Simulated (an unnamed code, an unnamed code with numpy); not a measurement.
# BN: pressure against V/V0, fitted and tested on a withheld row

System: BN, 1 B and 1 N in the cell, space group F-43m. Cell as run: a = 2.552, b = 2.552, c = 2.552 Å, angles 60.0, 60.0, 60.0°, 2 atoms. From the study “BN: band edges against volume”.

Method: DFT r2SCAN, scalar-relativistic, plane waves, PAW; PAW set soft_1 (unnamed code). Settings shared by all rows: cutoff 500 eV, 8×8×8 k-mesh. A parabola through the 5 volumes nearest rest with the conduction minimum at X gives dE_g/dlnV = -1.28 eV at V/V0 = 1, and the pressures give a bulk modulus of 392 GPa there, so the gap moves by 3 meV/GPa. Semilocal functionals usually give gaps that are too small, and light masses that are too light along with them. Without spin–orbit coupling the valence top is threefold; the coupling would split off one band and change the heavy-hole masses.

Symmetry fixes shape and sites; hole masses are thermal values and scatter by a few per cent.

Results; the value marked ? is withheld:

| V/V0 | pressure (GPa) |
| --- | --- |
| 0.88 | 63.00 |
| 0.91 | 43.75 |
| 0.94 | 27.07 |
| 0.96 | 17.19 |
| 0.98 | 8.20 |
| 1 | 0.00 |
| 1.02 | ? |
| 1.04 | -14.27 |
| 1.06 | -20.47 |

**Question.** What pressure should the row at V/V0 = 1.02 hold? Fit a suitable law to the other rows.

**Law.** The bulk modulus is B = −dP/d ln V, and it changes with volume, so the pressure is fitted as a parabola in u = ln(V/0.98). In symbols, P = c0 + c1 u + c2 u², with pressure in GPa.

**Fit.** Least squares on 8 rows gives c0 = 8.1287, c1 = -424.475 and c2 = 782.825.

| V/V0 | u | computed | fit | computed − fit |
| --- | --- | --- | --- | --- |
| 0.88 | -0.10763 | 63.00 | 62.884 | 0.116 |
| 0.91 | -0.074108 | 43.75 | 43.885 | -0.135 |
| 0.94 | -0.041673 | 27.07 | 27.177 | -0.107 |
| 0.96 | -0.020619 | 17.19 | 17.214 | -0.024 |
| 0.98 | 0 | 8.20 | 8.129 | 0.071 |
| 1 | 0.020203 | 0.00 | -0.127 | 0.127 |
| 1.04 | 0.059423 | -14.27 | -14.331 | 0.061 |
| 1.06 | 0.078472 | -20.47 | -20.360 | -0.110 |

At V = 0.98, where u = 0, the slope gives B = −dP/d ln V = 424 GPa. The fit crosses zero pressure at u = 0.0199, V = 0.9997.

**Prediction.** At V/V0 = 1.02, u = 0.040005, so the law predicts -7.600 GPa. The computed value is -7.46 GPa, 0.140 above the prediction. The row lies between fitted rows, so this is an interpolation. The miss is 1.4 times the rms residual of the fit, 0.101.

Wall times in the study that this comes from, which may hold more runs than are used here (unnamed code, r2SCAN, BN, 2 atoms, k-mesh 8×8×8, cutoff 500 eV), all on 4 threads of Arm Neoverse V2, shared host:

| run | dense mesh | runs | wall time |
| --- | --- | --- | --- |
| SCF | – | 10 | 0.41 to 0.91 s each |
| cell relaxation | – | 2 | 1.2 to 1.3 s each |
| SCF, dense-mesh levels and bands, from a saved state | 16×16×16 | 9 | 0.87 to 0.98 s each |
| SCF and states at listed k-points, from a saved state | – | 9 | 0.68 to 0.73 s each |

Each time is that of one step. Some steps read the files of earlier runs, which need not all be listed here.

[Hosts, paths, dates, database ids (printed as entryN), source tags and the programs' standing remarks are cut or masked in the printed files.]
